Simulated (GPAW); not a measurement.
Planning a run of GPAW 26.7.0 on ZnWO4 (P2/c). The input:

```python
import json
import numpy as np
from gpaw.mpi import world
from gpaw.response.g0w0 import G0W0

gw = G0W0('full.gpw',
    filename='gw',
    kpts=[0, 3],
    bands=(48, 52),
    ecut=50,
    nbands=106,
    integrate_gamma='WS',
    frequencies={'type': 'nonlinear', 'domega0': 0.3, 'omega2': 30.0},
    eta=0.3,
    nblocksmax=True)
gw.calculate()
res = {mode: {k: v for k, v in r.items() if k != 'sigma_eskwn'}
       for mode, r in gw.all_results.items()}

if world.rank == 0:
    with open('result.json', 'w') as f:
        json.dump(res, f, default=lambda x: x.tolist())
```

```sh
mpirun -n 4 gpaw python run.py
```

The stored states that it reads are on a 4×2×4 mesh. Symmetry: P2/c, No. 13, monoclinic system. Conventional cell: a = 4.699 Å, b = 5.729 Å, c = 4.937 Å, α = 90.00°, β = 90.61°, γ = 90.00°. Nearest to Zn lie 6 O at 2.03 to 2.23 Å. Nearest to W lie 6 O at 1.80 to 2.14 Å. O has 2 W at 1.92 to 2.14 Å and 1 Zn at 2.03 Å nearest. Nearest to O lie 1 W at 1.80 Å and 2 Zn at 2.09 to 2.23 Å. Farther neighbours and most contacts between anions are not listed.

Question: Estimate wall time and host memory on 4 MPI ranks of Intel Xeon Platinum 8259CL at 2.50GHz (Skylake/Cascade Lake), shared host.

It took 5.1 min; on shared hardware allow 2.5 min to 10 min. Peak host memory was 2.5 GiB.

The screening grows as filled bands × empty bands × pairs of k points, times the square of the screening basis for the matrix.

[Paths, hosts, dates, memory and timing lines, banners, echoed tables and standing remarks are left out of the program output.]

[Logs are printed without paths, hosts, clocks, repeated set-up lines and the standing remarks that a program may print on its own settings, such as how far it seeks lower states.]

[Runs of the session that timed out or met a known fault of the program may be left out.]

[Hosts, paths, dates, database ids (printed as entryN), source tags and the programs' standing remarks are cut or masked in the printed files.]
